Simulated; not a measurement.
# Charge state 0 of H_i (bond centre, by O) in MgO (Fm-3m), part 2 of 2

Wanted: the geometry of H_i (bond centre, by O) at charge 0 in MgO (Fm-3m), and the states that it brings. We take a cell of 32 host atoms with 1 H put in.

Plane-wave PAW DFT, LDA; relaxation and single points of a defect supercell.

So far: The structure; Relaxation, LDA.

### 3. Single point on the relaxed structure

Level of this step: plane-wave PAW DFT, LDA; single point of a neutral defect supercell on the structure relaxed with LDA; PAW set soft_1.

Defect states can disperse in a cell of this size, so the energy is taken again at a 2×2×2 shifted mesh, on the relaxed structure. This run also reports how far each state near the gap is spread, and the spin density at the nuclei.

The sampling is now a 2×2×2 shifted mesh.

Contents of q0_M1.point/input.yaml:

```yaml
crystal:
  checkpoint: "../q0_M1.relax.run"
  host: checkpoint
basis:
  ecutwfc: 420
  xc_grid: 2
hamiltonian:
  xc: lda
  pseudopotentials: { kind: paw, paw: { folder: soft_1 }, xc_functional: pbe }
kpoints:
  mp_grid: { grid: [2, 2, 2], shift: [0.5, 0.5, 0.5] }
magnetization:
  spin_polarized: true
  initial_magnetization: 1
  spin_locking: { lock_magnetization: hard }
scf:
  occupations: { method: fermi_dirac, width: 0.01 }
  max_iter: 100
output:
  forces: true
  eigenvalues: true
  charged_corrections:
    epsilon: 3.24
    static_epsilon: 10.37
    defect_position: [0.375, 0.375, 0.5]
  eigenstates: { localisation: true }
  populations: true
  efg: {}
checkpoint:
  write: "../q0_M1.point.run"
  compress: false
  write_wavefunctions: false
  write_every: 100000
```

Command:

```bash
dft run input.yaml --threads 8 --pin off --max-ram 15073MiB --backend cpu --events-out ev --progress --plain --runs-dir out
```

Numbers of over 12 decimals in the logs are rounded to 6 here.

What it wrote:

```text
[...]
Warning: the atoms were moved onto the symmetric positions of the space group found under crystal.symmetry.tolerance 1.0e-5 (fractional; [...]
crystal.checkpoint: the structure is that of <dir>, a `relax` run, at its step 11: its result, under lda at a charge of 0 e; 33 atoms read, 0 with a starting moment; no density is read with it (checkpoint.read); crystal.structure_sha256 for this input is
[...]
Crystal: 33 atoms, lattice volume = 288.088 Å³
Basis set: ecut = 420 eV, 5481 PW (Γ), exchange–correlation on 100×100×100 points (8 copies of the dense FFT grid, shifted against one another)
Bands: 162, of which v1, the nominal top of the filled ones, is band 129 counted from 1 (128 counted from 0)
Symmetry: 6 space group operations
[...]
k-points: 2 of 8 (time reversal used)
[...]
Starting moments: Σ|m| = 1 μB on 33 of 33 sites
[...]
SCF iter   1: F=—  HF=-39372.732191 eV  |F-HF|=—  |Δ(HF+E_count)|=         —  Δρ=3.82e-2 (↑3.14e-2 ↓3.82e-2)  dr2=8.44e0  dr2_m=4.11e-2  M=1.000 μB ∫|m|=1.000 μB  β_m=0.30  ethr=3.10e-3  ⟨swp⟩=6.0  Hψ=2687  notcnv=0  defer=8
[...]
SCF iter  11: F=-39371.500513 eV  HF=-39371.500513 eV  |F-HF|=1.60e-10  |Δ(HF+E_count)|=  3.13e-10  Δρ=2.28e-7 (↑1.98e-7 ↓2.28e-7)  dr2=4.31e-10  dr2_m=1.35e-11  M=1.000 μB ∫|m|=1.006 μB  ethr=3.42e-12  ⟨swp⟩=2.5  Hψ=1276  notcnv=0
SCF 1 converged in 11 iterations: F = -39371.500513 eV  dr2 = 4.31e-10
[...]
SCF converged after 11 iterations
[...]
Magnetization: 1.0000 μB (129.0000 up, 128.0000 down)
Absolute magnetization: 1.0057 μB (∫|ρ↑−ρ↓|, with the PAW one-centre terms)
[...]
Per-site moments (μB) at R_I (Å): [(0.00408558, 0.857032), (0.00549109, 0.851969), (0.00366697, 0.853361), [... 30 left out ...]
Free energy (F): -39371.500513 eV
[...]
Internal energy: -39371.500513 eV  (E = F + TS)
E sigma→0 (E₀):  -39371.500513 eV
Fermi energy:    14.294118 (↑ 14.838795, ↓ 11.092187) eV
[...]
--- Forces (eV/Å), atoms counted from 1 ---
  atom   1  Mg     0.14147516     0.14147516     0.14147516
  atom   2  Mg    -0.00742030     0.07861528     0.00031387
  [... 3 atoms left out ...]
  atom   6  Mg    -0.16811929    -0.16811929     0.34428712
  atom   7  Mg    -0.16811929     0.34428712    -0.16811929
  [... 4 atoms left out ...]
  atom  12  Mg    -0.23222393     0.02148941     0.02148941
  [... 2 atoms left out ...]
  atom  15  Mg     0.02148941    -0.23222393     0.02148941
  [... 2 atoms left out ...]
  atom  18  O      0.21970474    -0.44917414    -0.44917414
  [... 2 atoms left out ...]
  atom  21  O     -0.44917414     0.21970474    -0.44917414
  [... 1 atom left out ...]
  atom  23  O      0.11946912    -0.01203345    -0.03058376
  [... 2 atoms left out ...]
  atom  26  O     -0.01203345     0.11946912    -0.03058376
  atom  27  O      1.29201066     1.29201066     1.29201066
  [... 5 atoms left out ...]
  atom  33  H     -0.82383074    -0.82383074    -0.82383074
  max |Σ_I F_I| component: 5.10e-6 eV/Å
--- PAW observables at the nuclei: V_zz in 10²¹ V/m², potentials from the cell's mean, atoms counted from 1 ---
  [... 10 lines on atoms farther from the defect left out ...]
  atom   6  Mg V_zz =    +0.536857   η = 0.1419   by run symmetry: allowed
            electrostatic potential = -1104.666384 V   contact ρ = 7744.175826 e/Å³   contact ρ_s (e/Å³): all electrons +0.865647, valence +0.870982
  atom   7  Mg V_zz =    +0.536857   η = 0.1419   by run symmetry: allowed
[...]
atom  12  Mg V_zz =    -0.178513   η = 0.0449   by run symmetry: allowed
[...]
atom  15  Mg V_zz =    -0.178513   η = 0.0449   by run symmetry: allowed
[...]
atom  18  O  V_zz =    -0.819328   η = 0.4427   by run symmetry: allowed
[...]
atom  21  O  V_zz =    -0.819328   η = 0.4427   by run symmetry: allowed
[...]
atom  23  O  V_zz =    +0.424894   η = 0.5934   by run symmetry: allowed
[...]
atom  26  O  V_zz =    +0.424894   η = 0.5934   by run symmetry: allowed
[...]
atom  27  O  V_zz =    +9.708302   η = 0.0000   by run symmetry: allowed
[...]
atom  33  H  V_zz =    +2.060813   η = 0.0000   by run symmetry: allowed
[...]
--- Band table (eV) ---
[...]
[... further k-points left out ...]
--- Löwdin populations: 33 sites ---
  site symbol       q [e]    m [muB]
     0     Mg      8.4983     0.0273
     1     Mg      8.4871     0.0164
  [... 3 atoms left out ...]
     5     Mg      8.4911     0.0378
     6     Mg      8.4911     0.0378
  [... 4 atoms left out ...]
    11     Mg      8.4838     0.0222
  [... 2 atoms left out ...]
    14     Mg      8.4838     0.0222
  [... 2 atoms left out ...]
    17      O      7.3705     0.0343
  [... 2 atoms left out ...]
    20      O      7.3705     0.0343
  [... 1 atom left out ...]
    22      O      7.3882     0.0174
  [... 2 atoms left out ...]
    25      O      7.3882     0.0174
    26      O      7.1122     0.1239
  [... 5 atoms left out ...]
    32      H      0.8971     0.1681
  spilling = 0.009314 (of n_electrons = 257.000000)
```

It took 6.2 s on 8 threads of Intel Xeon at 2.80GHz (Skylake/Cascade Lake), shared host; peak memory 1.2 GiB; 41 s of CPU time.

Under LDA at a 2×2×2 shifted mesh the largest force component on this structure is 1.29 eV/Å, so it isn't at rest in these settings.

States next to the filling edge at the first k-point, on the run's own zero (eigenstates.tsv). The participation number counts the atoms that a state is spread over, of 33; bands count from 0.

```
spin  band  energy (eV)  occupation  participation  largest share on  share
down   122        7.804        1.00           12.7               O20   0.15
down   123        7.836        1.00           14.5               O31   0.11
down   124        7.836        1.00           14.5               O23   0.11
down   125        7.854        1.00           16.5               O23   0.08
down   126        7.931        1.00           10.7               O22   0.18
down   127        7.931        1.00           10.7               O18   0.17
down   128       14.739        0.00           10.9               H33   0.23
down   129       15.511        0.00           28.6               O17   0.06
down   130       15.511        0.00           28.6               O25   0.06
down   131       15.534        0.00           31.0               O20   0.05
down   132       16.728        0.00           19.0               H33   0.15
  up   123        7.803        1.00           14.6               O22   0.11
  up   124        7.803        1.00           14.6               O21   0.10
  up   125        7.823        1.00           16.4               O23   0.08
  up   126        7.882        1.00           10.8               O18   0.20
  up   127        7.882        1.00           10.8               O22   0.19
  up   128       14.382        1.00            8.7               H33   0.27
  up   129       15.465        0.00           28.6               O17   0.06
  up   130       15.465        0.00           28.6               O25   0.06
  up   131       15.484        0.00           31.1               O20   0.05
  up   132       16.531        0.00           22.0               H33   0.13
  up   133       17.690        0.00           28.5               O18   0.05
```

Valence electrons by atom (Löwdin), nearest atoms first, with the excess over far atoms of the same element, which can also hold differences between inequivalent host sites (the log counts sites from 0):

```
atom  distance from the centre (Å)  electrons  excess
 H33                          0.89      0.897       -
 O27                          1.08      7.112  -0.279
 Mg6                          1.21      8.491   0.005
 O18                          2.29      7.371  -0.021
 O21                          2.29      7.371  -0.021
 O23                          2.34      7.388  -0.003
 O26                          2.35      7.388  -0.003
Mg12                          2.37      8.484  -0.003
```

The largest moments in the atoms' spheres: O27 0.06, O21 0.03, O22 0.03, O18 0.03, H33 0.03, O29 0.02 μB.

Isotropic hyperfine couplings from the contact spin densities (Fermi contact term with core polarisation, no dipolar part), the largest:

```
atom  isotope  distance from the centre (Å)  contact spin density (e/Å³)  A (MHz)
 O27      17O                          1.08                         4.76   -427.6
 O18      17O                          2.29                         1.78   -160.1
 O21      17O                          2.29                         1.78   -160.1
 O22      17O                          3.07                         1.78   -160.1
 H33       1H                          0.89                        0.204    135.3
 O20      17O                          3.75                        0.797    -71.6
 O29      17O                          3.75                        0.797    -71.6
 O32      17O                          3.14                        0.797    -71.6
 O23      17O                          2.34                        0.706    -63.5
 O24      17O                          3.12                        0.706    -63.5
```

### 4. A series in k-mesh

Contents of q0_M1.s0/input.yaml:

```yaml
crystal:
  checkpoint: "../q0_M1.relax.run"
  host: checkpoint
basis:
  ecutwfc: 420
  xc_grid: 2
hamiltonian:
  xc: lda
  pseudopotentials: { kind: paw, paw: { folder: soft_1 }, xc_functional: pbe }
kpoints:
  mp_grid: { grid: [1, 1, 1] }
magnetization:
  spin_polarized: true
  initial_magnetization: 1
  spin_locking: { lock_magnetization: hard }
scf:
  occupations: { method: fixed }
  max_iter: 100
output:
  forces: true
  eigenvalues: true
  charged_corrections:
    epsilon: 3.24
    static_epsilon: 10.37
    defect_position: [0.375, 0.375, 0.5]
checkpoint:
  write: "../q0_M1.s0.run"
  compress: false
  write_wavefunctions: false
  write_every: 100000
```

Single points on the same structure, on Intel Xeon at 2.80GHz (Skylake/Cascade Lake), shared host:

```
            setting  threads  energy less the last (eV)  largest force (eV/Å)  SCF cycles   time  peak memory (GiB)
        1x1x1 Gamma        8                    -0.5999                 0.003          10  2.1 s               0.59
1x1x1 quarter point        8                     0.3954                 2.343          10  3.5 s               0.80
  1x1x1 zone corner        8                     0.5639                 3.050          10  2.2 s               0.70
        2x2x2 Gamma        8                     0.0977                 1.942          11  4.4 s                1.5
        3x3x3 Gamma        8                     0.0000                 1.566          10   10 s                2.0
```

From the caveats of place-levels on the LDA run of this state at a 2×2×2 shifted mesh, each cut to its opening words:

- charge 0 (1 μB): a band-filling correction moves a carrier to the host's band edge, which changes its energy by -0.618 eV
- charge 0 (1 μB): its alignment with the host at atomic sites is doubtful: the mean over the far sites moves by +0.1219 eV from their farther parts to their nearer, more than [...]
- charge 0 (1 μB): the far atoms show a dipole or second moment of the defect's charge, for which the correction takes or leaves out 0.215 eV: further moments aren't read, and [...]
- charge 0 (1 μB): its displacements don't fall off away from the defect: farther atoms stand 0.03 Å off the host's places
- charge 0 (1 μB): its moments are held at its close (magnetization.spin_locking), by a field of 0.088 eV a Bohr magneton, and its energy and levels are of the state that this [...]

### 5. Summary of results

```yaml
charge: 0
total_moment: 1.00 μB, locked in the input
energy_gained_in_the_first_finished_relaxation_of_this_state_as_set_up: 4.59 eV, from the start as set up
largest_displacement_from_the_places_given_at_the_start: 0.89 Å
neighbours_of_h33: O 1.03, Mg 1.89, Mg 1.89, Mg 1.89, O 2.22, O 2.22, O 2.22 Å
states_at_the_filling_edge: highest filled above lowest empty
```

**Reading.** At charge 0 the cell relaxes by 4.59 eV from its start (a figure that depends in part on that start) in its first finished relaxation; after the last one (LDA) atoms stand up to 0.89 Å from the places given at the start. place-levels (LDA) holds charge 0 at 1 μB, and puts (+1/0) at 5.03 eV (with band filling) (no change of the lowest state) and (0/−1) at 2.72 eV (with band filling) (no change of the lowest state) above the valence top, with a gap of 5.03 eV. The energy fell by 4.585 eV from the randomly displaced start; against the sites as typed, H33 ends farthest off, by 0.89 Å, once the mean shift is taken out. H33 ends 0.89 Å from where it was put, so the defect's name tells the start alone. Under LDA at a 2×2×2 shifted mesh, the highest filled level lies above the lowest empty one, over k-points or spin channels, under a smearing of 0.01 eV. Under LDA at a 2×2×2 shifted mesh, the place-levels run that reads this state adds a band-filling term of -0.62 eV, which it does where it finds carriers beyond a band edge of the host. Under LDA the spin or a carrier reads as spread out; as far as it is, those hyperfine couplings shrink as the cell grows and aren't those of a centre alone. What this leaves open: the images are only 7.2 Å apart; LDA makes the gap too small and tends to spread out bound carriers; force components of up to 1.29 eV/Å remain in a run at the final settings.

[Logs are printed without paths, hosts, clocks, repeated set-up lines and the standing remarks that a program may print on its own settings, such as how far it seeks lower states.]

[Hosts, paths, dates, database ids (printed as entryN), source tags and the programs' standing remarks are cut or masked in the printed files.]

[A defect's name tells the site on which it was built; relaxed atoms can leave that site.]

[For some hosts the program warned that the k-mesh of the response run may be too coarse for force constants and the static dielectric constant; such warnings are not shown here.]
